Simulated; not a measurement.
# Mg_Ga-H (0) in a 64-atom cell of GaP (F-43m)

How does the lattice of GaP (F-43m) respond to Mg_Ga-H at charge 0, and which states lie at the filling edge? The model is a cell of 64 host atoms with 1 Mg put on a site of the host and 1 H added.

Calculated with an electronic-structure code; plane-wave PAW DFT, PBE; relaxation and single points of a defect supercell.

**1. Set-up**

The cell holds 65 atoms: 31 Ga, 32 P, 1 Mg and 1 H. Cell: a = 11.012 Å, b = 11.012 Å, c = 11.012 Å, α = 90.0°, β = 90.0°, γ = 90.0°. It derives from GaP (space group F-43m). Nearest the centre at fractional (0.500, 0.500, 0.500): Mg57 at 0.00 Å, P8 at 2.38 Å, P46 at 2.38 Å, P31 at 2.38 Å, P53 at 2.38 Å, H65 at 3.83 Å, Ga19 at 3.89 Å, Ga34 at 3.89 Å.

Screening for the image-charge correction: ε∞ = 10.63, ε0 = 12.86, computed on the host (DFPT, PBE).

The cell's shortest repeat is 11.0 Å.

**2. Geometry, PBE**

Random displacements of about 0.05 Å break the site symmetry at the start, so that the relaxation can reach a distorted minimum if there is one. Forces are taken at the zone centre alone.

q0.relax_smeared/input.yaml

```yaml
crystal:
  lattice:
    - [11.01196805, 0.0, 0.0]
    - [0.0, 0.0, -11.01196805]
    - [0.0, 11.01196805, 0.0]
  atoms:
    - { symbol: Ga, position: [0.0, 0.0, 0.0] }
    - { symbol: Ga, position: [0.0, 0.25, 0.25] }
    - { symbol: Ga, position: [0.25, 0.0, 0.25] }
    - { symbol: Ga, position: [0.25, 0.25, 0.0] }
    - { symbol: P, position: [0.125, 0.125, 0.375] }
    - { symbol: P, position: [0.125, 0.375, 0.125] }
    - { symbol: P, position: [0.375, 0.125, 0.125] }
    - { symbol: P, position: [0.375, 0.375, 0.375] }
    - { symbol: Ga, position: [0.0, 0.0, 0.5] }
    - { symbol: Ga, position: [0.0, 0.25, 0.75] }
    - { symbol: Ga, position: [0.25, 0.0, 0.75] }
    - { symbol: Ga, position: [0.25, 0.25, 0.5] }
    - { symbol: P, position: [0.125, 0.125, 0.875] }
    - { symbol: P, position: [0.125, 0.375, 0.625] }
    - { symbol: P, position: [0.375, 0.125, 0.625] }
    - { symbol: P, position: [0.375, 0.375, 0.875] }
    - { symbol: Ga, position: [0.0, 0.5, 0.0] }
    - { symbol: Ga, position: [0.0, 0.75, 0.25] }
    - { symbol: Ga, position: [0.25, 0.5, 0.25] }
    - { symbol: Ga, position: [0.25, 0.75, 0.0] }
    - { symbol: P, position: [0.125, 0.625, 0.375] }
    - { symbol: P, position: [0.125, 0.875, 0.125] }
    - { symbol: P, position: [0.375, 0.625, 0.125] }
    - { symbol: P, position: [0.375, 0.875, 0.375] }
    - { symbol: Ga, position: [0.0, 0.5, 0.5] }
    - { symbol: Ga, position: [0.0, 0.75, 0.75] }
    - { symbol: Ga, position: [0.25, 0.5, 0.75] }
    - { symbol: Ga, position: [0.25, 0.75, 0.5] }
    - { symbol: P, position: [0.125, 0.625, 0.875] }
    - { symbol: P, position: [0.125, 0.875, 0.625] }
    - { symbol: P, position: [0.375, 0.625, 0.625] }
    - { symbol: P, position: [0.375, 0.875, 0.875] }
    - { symbol: Ga, position: [0.5, 0.0, 0.0] }
    - { symbol: Ga, position: [0.5, 0.25, 0.25] }
    - { symbol: Ga, position: [0.75, 0.0, 0.25] }
    - { symbol: Ga, position: [0.75, 0.25, 0.0] }
    - { symbol: P, position: [0.625, 0.125, 0.375] }
    - { symbol: P, position: [0.625, 0.375, 0.125] }
    - { symbol: P, position: [0.875, 0.125, 0.125] }
    - { symbol: P, position: [0.875, 0.375, 0.375] }
    - { symbol: Ga, position: [0.5, 0.0, 0.5] }
    - { symbol: Ga, position: [0.5, 0.25, 0.75] }
    - { symbol: Ga, position: [0.75, 0.0, 0.75] }
    - { symbol: Ga, position: [0.75, 0.25, 0.5] }
    - { symbol: P, position: [0.625, 0.125, 0.875] }
    - { symbol: P, position: [0.625, 0.375, 0.625] }
    - { symbol: P, position: [0.875, 0.125, 0.625] }
    - { symbol: P, position: [0.875, 0.375, 0.875] }
    - { symbol: Ga, position: [0.5, 0.5, 0.0] }
    - { symbol: Ga, position: [0.5, 0.75, 0.25] }
    - { symbol: Ga, position: [0.75, 0.5, 0.25] }
    - { symbol: Ga, position: [0.75, 0.75, 0.0] }
    - { symbol: P, position: [0.625, 0.625, 0.375] }
    - { symbol: P, position: [0.625, 0.875, 0.125] }
    - { symbol: P, position: [0.875, 0.625, 0.125] }
    - { symbol: P, position: [0.875, 0.875, 0.375] }
    - { symbol: Mg, position: [0.5, 0.5, 0.5] }
    - { symbol: Ga, position: [0.5, 0.75, 0.75] }
    - { symbol: Ga, position: [0.75, 0.5, 0.75] }
    - { symbol: Ga, position: [0.75, 0.75, 0.5] }
    - { symbol: P, position: [0.625, 0.625, 0.875] }
    - { symbol: P, position: [0.625, 0.875, 0.625] }
    - { symbol: P, position: [0.875, 0.625, 0.625] }
    - { symbol: P, position: [0.875, 0.875, 0.875] }
    - { symbol: H, position: [0.299096, 0.299096, 0.299096] }
  host:
    repeats: [2, 2, 2]
    atoms:
      - { symbol: Ga, position: [0.0, 0.0, 0.0] }
      - { symbol: Ga, position: [0.0, 0.5, 0.5] }
      # ... 6 more atoms of the perfect host
basis:
  ecutwfc: 420
  xc_grid: 2
hamiltonian:
  xc: pbe
kpoints:
  mp_grid: { grid: [1, 1, 1] }
scf:
  occupations: { method: fermi_dirac, width: 0.01 }
  max_iter: 100
output:
  forces: true
  charged_corrections:
    epsilon: 10.63
    static_epsilon: 12.86
    defect_position: [0.5, 0.5, 0.5]
relax:
  f_tol: 0.01
  max_steps: 80
  random_displacement: { amplitude: 0.05, seed: 503 }
checkpoint:
  write: "../q0.relax_smeared.run"
  compress: false
  write_wavefunctions: true
  write_every: 100000
```

Started as:

```console
dft run input.yaml --threads 4 --pin off --max-ram 7536MiB --backend cpu --events-out ev --progress --plain --runs-dir out
```

Numbers of over 12 decimals in the logs are rounded to 6 here.

The log of the run:

```text
[... repeated set-up lines and file paths are left out, and long positions are rounded to six places ...]
Engine: dft, aarch64-unknown-linux-gnu
Pseudopotentials: kind: paw
Pseudopotential: Ga, paw, valence charge 13, recommended cutoff 420 eV (normal), Ga.paw
Pseudopotential: P, paw, valence charge 5, recommended cutoff 420 eV (normal), P.paw
Pseudopotential: Mg, paw, valence charge 10, recommended cutoff 420 eV (normal), Mg.paw
Pseudopotential: H, paw, valence charge 1, recommended cutoff 420 eV (normal), H.paw
Functional definition: PBE
  parameter kappa = 0.804
  parameter beta = 0.066725
  exchange = pbe_x(kappa = kappa, mu = beta*pi^2/3)
  correlation = pbe_c(beta = beta)
Crystal: 65 atoms, lattice volume = 1335.349 Å³
Basis set: ecut = 420 eV, 26001 PW (Γ), exchange–correlation on 150×150×150 points (8 copies of the dense FFT grid, shifted against one another)
Bands: 352, of which v1, the nominal top of the filled ones, is band 287 counted from 1 (286 counted from 0)
Symmetry: 1 space group operations
k-points: 1
Non-local potential: Ga, projectors of the file, l = 0: 2, l = 1: 2, l = 2: 3, l = 3: 1
Non-local potential: P, projectors of the file, l = 0: 2, l = 1: 2, l = 2: 2
Non-local potential: Mg, projectors of the file, l = 0: 3, l = 1: 2, l = 2: 1
Non-local potential: H, projectors of the file, l = 0: 2, l = 1: 1
PAW form: soft (Blöchl's): semilocal exchange-correlation on the pseudo side does not see the compensation charge
PAW one-centre angular grid: Ga, 590 points (default); XC on 64 Gauss nodes
PAW one-centre angular grid: P, 110 points (default); XC on 64 Gauss nodes
PAW one-centre angular grid: Mg, 110 points (default); XC on 64 Gauss nodes
PAW one-centre angular grid: H, 110 points (default); XC on 64 Gauss nodes
Initial density: superposition of atomic densities (neutral atoms: chi_scale 0, normalization atom), corrected by the library's trained network
Initial wavefunctions: pseudopotential atomic-orbital guess
Functional: x = pbe(κ = 0.804, μ = 0.219515), c = pbe(β = 0.066725)
SCF iter   1: F=—  HF=-143415.290899 eV  |F-HF|=—  |Δ(HF+E_count)|=         —  Δρ=2.00e-3  dr2=9.96e-2  ethr=1.77e-3  ⟨swp⟩=7.0  Hψ=1621  notcnv=0  defer=9
preconditioner: auto → Resta (q_TF=auto, 2.370 Å⁻¹)  ε∞=4.1  [insulator: Δε(μ)=1.038 eV  Ē_g=13.782 eV  σ=0.010 eV  W_gap=1.00  n_scr=304 (ndim 8)  ℏωp=24.2 eV  f_vac=0.015  D(μ)=0.00/eV (n_scr^D=0)  ε∞_Penn≈4.1]
SCF iter   2: F=—  HF=-143415.246977 eV  |F-HF|=—  |Δ(HF+E_count)|=   4.39e-2  Δρ=1.02e-3  dr2=1.81e-2  ethr=1.73e-5  ⟨swp⟩=3.0  Hψ=544  notcnv=0  defer=61
SCF iter   3: F=—  HF=-143415.243483 eV  |F-HF|=—  |Δ(HF+E_count)|=   3.49e-3  Δρ=2.70e-4  dr2=1.35e-3  ethr=3.16e-6  ⟨swp⟩=4.0  Hψ=585  notcnv=0  defer=61
SCF iter   4: F=—  HF=-143415.242543 eV  |F-HF|=—  |Δ(HF+E_count)|=   9.40e-4  Δρ=1.23e-4  dr2=2.30e-4  ethr=2.35e-7  ⟨swp⟩=2.0  Hψ=578  notcnv=0  defer=61
SCF iter   5: F=—  HF=-143415.242522 eV  |F-HF|=—  |Δ(HF+E_count)|=   2.11e-5  Δρ=4.31e-5  dr2=2.93e-5  ethr=4.00e-8  ⟨swp⟩=2.0  Hψ=635  notcnv=0  defer=61
SCF iter   6: F=—  HF=-143415.242537 eV  |F-HF|=—  |Δ(HF+E_count)|=   1.47e-5  Δρ=1.47e-5  dr2=3.40e-6  ethr=5.11e-9  ⟨swp⟩=2.0  Hψ=574  notcnv=0  defer=61
SCF iter   7: F=-143415.242541 eV  HF=-143415.242541 eV  |F-HF|=6.76e-8  |Δ(HF+E_count)|=   3.87e-6  Δρ=4.57e-6  dr2=3.76e-7  ethr=4.36e-10  ⟨swp⟩=4.0  Hψ=1213  notcnv=0
SCF 1 converged in 7 iterations: F = -143415.242541 eV  dr2 = 3.76e-7
  greatest PAW one-centre occupation: 1.000 electrons in one spin orbital (limit 2), on the Mg atom at site 56 (counted from 0), in its partial waves of l = 0
relax step   1: F+E_penalty+E_count = -143415.24254073 eV  Δ(F+E_penalty+E_count) = +0.000e0 eV  max|allowed force component| = 1.276e0 eV/Å  Δτ_max = 0.0000 Å  (7 SCF iters, dr2 threshold 2.50e-6 eV, accepted)
[... the SCF cycles and remarks between the steps are left out from here to the last step ...]
relax step   2: F+E_penalty+E_count = -143416.66324313 eV  Δ(F+E_penalty+E_count) = -1.421e0 eV  max|allowed force component| = 5.773e-1 eV/Å  Δτ_max = 0.1945 Å  (6 SCF iters, dr2 threshold 1.00e-4 eV, accepted)
relax step   3: F+E_penalty+E_count = -143416.78362918 eV  Δ(F+E_penalty+E_count) = -1.204e-1 eV  max|allowed force component| = 1.166e0 eV/Å  Δτ_max = 0.2000 Å  (6 SCF iters, dr2 threshold 2.08e-5 eV, accepted)
relax step   4: F+E_penalty+E_count = -143416.86758615 eV  Δ(F+E_penalty+E_count) = -8.396e-2 eV  max|allowed force component| = 1.581e-1 eV/Å  Δτ_max = 0.0779 Å  (4 SCF iters, dr2 threshold 1.00e-4 eV, accepted)
relax step   5: F+E_penalty+E_count = -143416.87670053 eV  Δ(F+E_penalty+E_count) = -9.114e-3 eV  max|allowed force component| = 6.226e-2 eV/Å  Δτ_max = 0.0381 Å  (5 SCF iters, dr2 threshold 1.56e-6 eV, accepted)
relax step   6: F+E_penalty+E_count = -143416.87915592 eV  Δ(F+E_penalty+E_count) = -2.455e-3 eV  max|allowed force component| = 3.527e-2 eV/Å  Δτ_max = 0.0478 Å  (7 SCF iters, dr2 threshold 2.42e-7 eV, accepted)
relax step   7: F+E_penalty+E_count = -143416.88085500 eV  Δ(F+E_penalty+E_count) = -1.699e-3 eV  max|allowed force component| = 5.012e-3 eV/Å  Δτ_max = 0.0091 Å  (6 SCF iters, dr2 threshold 1.93e-7 eV, accepted)
iter 1 solved again at ethr=5.93e-12 eV; its pass at ethr=3.10e-3 eV (dr2=3.40e-8 eV) is discarded
SCF iter   1: F=—  HF=-143416.880847 eV  |F-HF|=—  |Δ(HF+E_count)|=         —  Δρ=1.39e-6  dr2=3.43e-8  ethr=5.93e-12  ⟨swp⟩=2.0  Hψ=980  notcnv=0  defer=56
SCF iter   2: F=-143416.880855 eV  HF=-143416.880855 eV  |F-HF|=1.67e-8  |Δ(HF+E_count)|=   7.63e-6  Δρ=9.04e-7  dr2=1.64e-8  ethr=5.93e-12  ⟨swp⟩=4.0  Hψ=1215  notcnv=0
SCF 8 converged in 2 iterations: F = -143416.880855 eV  dr2 = 1.64e-8
relax step   8: F+E_penalty+E_count = -143416.88085500 eV  Δ(F+E_penalty+E_count) = -4.278e-9 eV  max|allowed force component| = 5.012e-3 eV/Å  Δτ_max = 0.0000 Å  (2 SCF iters, accepted)
NSCF: frozen V_eff on 1 k-points
the band table was solved once a step of the walk had ended and its energy, with any forces and stress, was formed, with the checks that follow a solve (1412 applications of the Hamiltonian). They found nothing against the state; [...]
SCF converged after 2 iterations
Free energy (F): -143416.880855 eV
Harris-Foulkes:  -143416.880855 eV  (|F-HF|=1.67e-8)
Internal energy: -143416.880855 eV  (E = F + TS)
E sigma→0 (E₀):  -143416.880855 eV
Fermi energy:    7.393570 eV
--- Per-component energies (eV) ---
  E_band       = -2311.235549
  E_kinetic    = 5928.753416
  E_local      = -70827.686895  (includes V_loc(G=0)·N_el)
  E_nonlocal   = 14364.045638
  E_hartree    = 32532.694268
  E_xc         = -4143.268867
  E_vxc        = -3786.300990  (∫ρ·V_xc dr)
  E_paw        = -80188.964964  (= ΣΔE_a)
  E_vpaw       = -13055.430843  (= ΣTr[D̂ρ^β])
  E_aug_tail   = -0.004088  (compensation charges beyond the density's cutoff)
  E_ewald      = -41082.449363
  E_smearing   = -0.000000  (= −TS)
  E_closure    = -0.000000  (closes the sum)
  Σ components = -143416.880855   (vs F -143416.880855, Δ=0.00e0)
--- Forces (eV/Å), atoms counted from 1 ---
  atom   1  Ga     0.00062206    -0.00022538    -0.00086898
  atom   2  Ga    -0.00323226     0.00114696    -0.00151088
  [... 5 atoms left out ...]
  atom   8  P      0.00013730     0.00230022     0.00127467
  [... 10 atoms left out ...]
  atom  19  Ga    -0.00043780    -0.00148954    -0.00024178
  [... 7 atoms left out ...]
  atom  27  Ga     0.00144600     0.00033201    -0.00151306
  [... 3 atoms left out ...]
  atom  31  P     -0.00184736    -0.00132814    -0.00042268
  [... 10 atoms left out ...]
  atom  42  Ga     0.00042805     0.00017959    -0.00042983
  [... 1 atom left out ...]
  atom  44  Ga     0.00104449    -0.00064757     0.00005577
  [... 1 atom left out ...]
  atom  46  P      0.00081688     0.00275953    -0.00074329
  [... 6 atoms left out ...]
  atom  53  P     -0.00305213    -0.00165443    -0.00124963
  [... 3 atoms left out ...]
  atom  57  Mg     0.00234441    -0.00001786     0.00011241
  [... 7 atoms left out ...]
  atom  65  H      0.00014671    -0.00003330     0.00114159
  max |Σ_I F_I| component: 4.80e-5 eV/Å
--- Band table (eV) ---
  k-point 0: bands = ["-68.5115", "-35.3326", "-35.2326", "-35.2325", [... 344 left out ...] "12.3036", "12.3040", "12.3437", "12.3437"]
--- Relaxed structure (8 steps of the walk, 8 accepted, 0 SCFs on fresh bases) ---
  F+E_penalty+E_count = -143416.88085500 eV   max|allowed force component| = 5.012e-3 eV/Å
  atoms:
    - { symbol: Ga, position: [0.001472, 0.001324, 0.001474] }
    - { symbol: Ga, position: [0.001960, 0.252578, 0.252743] }
    [... 5 atoms left out ...]
    - { symbol: P, position: [0.352127, 0.351984, 0.352088] }
    [... 10 atoms left out ...]
    - { symbol: Ga, position: [0.244571, 0.512188, 0.244573] }
    [... 7 atoms left out ...]
    - { symbol: Ga, position: [0.249721, 0.503838, 0.754237] }
    [... 3 atoms left out ...]
    - { symbol: P, position: [0.368513, 0.628307, 0.628483] }
    [... 10 atoms left out ...]
    - { symbol: Ga, position: [0.503993, 0.249586, 0.754227] }
    [... 1 atom left out ...]
    - { symbol: Ga, position: [0.754280, 0.249552, 0.504013] }
    [... 1 atom left out ...]
    - { symbol: P, position: [0.628517, 0.368308, 0.628474] }
    [... 6 atoms left out ...]
    - { symbol: P, position: [0.628521, 0.628302, 0.368497] }
    [... 3 atoms left out ...]
    - { symbol: Mg, position: [0.502872, 0.502685, 0.502870] }
    [... 7 atoms left out ...]
    - { symbol: H, position: [0.277833, 0.277713, 0.277823] }
```

Run time: 79 s. Hardware: 4 threads of Arm Neoverse V2, shared host; peak memory 1.7 GiB; 5 min of CPU time.

Step by step:

| step | energy less that of the first step (eV) | largest force component (eV/Å) |
| --- | --- | --- |
| 1 | 0.0000 | 1.2764 |
| 2 | -1.4207 | 0.5773 |
| 3 | -1.5411 | 1.1661 |
| 4 | -1.6250 | 0.1581 |
| 5 | -1.6342 | 0.0623 |
| 6 | -1.6366 | 0.0353 |
| 7 | -1.6383 | 0.0050 |
| 8 | -1.6383 | 0.0050 |

The atoms that moved most (Å, from the sites as typed, ahead of the random displacement, the mean shift of all atoms taken out):

| atom | dx | dy | dz | length |
| --- | --- | --- | --- | --- |
| P8 | -0.257 | -0.258 | 0.257 | 0.446 |
| H65 | -0.240 | -0.240 | 0.239 | 0.415 |
| Ga12 | -0.066 | 0.131 | 0.065 | 0.160 |
| Ga34 | 0.131 | -0.066 | 0.065 | 0.160 |
| Ga19 | -0.065 | -0.065 | -0.131 | 0.160 |
| P46 | 0.033 | 0.033 | 0.077 | 0.090 |
| P53 | 0.033 | -0.077 | -0.033 | 0.090 |
| P31 | -0.077 | 0.033 | -0.033 | 0.090 |

The largest force component ends at 0.0050 eV/Å, within the tolerance of 0.01 eV/Å. The energy fell by 1.64 eV, counted from the randomly displaced start.

The atoms nearest to the centre after the run:

| atom | distance (Å) |
| --- | --- |
| Mg57 | 0.054 |
| P31 | 2.469 |
| P53 | 2.469 |
| P46 | 2.471 |
| P8 | 2.822 |
| Ga58 | 3.882 |
| Ga60 | 3.883 |
| Ga59 | 3.885 |
| Ga50 | 3.927 |
| Ga28 | 3.927 |
| Ga27 | 3.929 |
| Ga51 | 3.929 |
| Ga42 | 3.930 |
| Ga44 | 3.930 |

Neighbours of the added atoms: H65: P8 1.42, Ga19 2.63, Ga12 2.63 Å.

[end of part 1 of 2]

[Logs are printed without paths, hosts, clocks, repeated set-up lines and the standing remarks that a program may print on its own settings, such as how far it seeks lower states.]

[Hosts, paths, dates, database ids (printed as entryN), source tags and the programs' standing remarks are cut or masked in the printed files.]

[A defect's name tells the site on which it was built; relaxed atoms can leave that site.]

[For some hosts the program warned that the k-mesh of the response run may be too coarse for force constants and the static dielectric constant; such warnings are not shown here.]
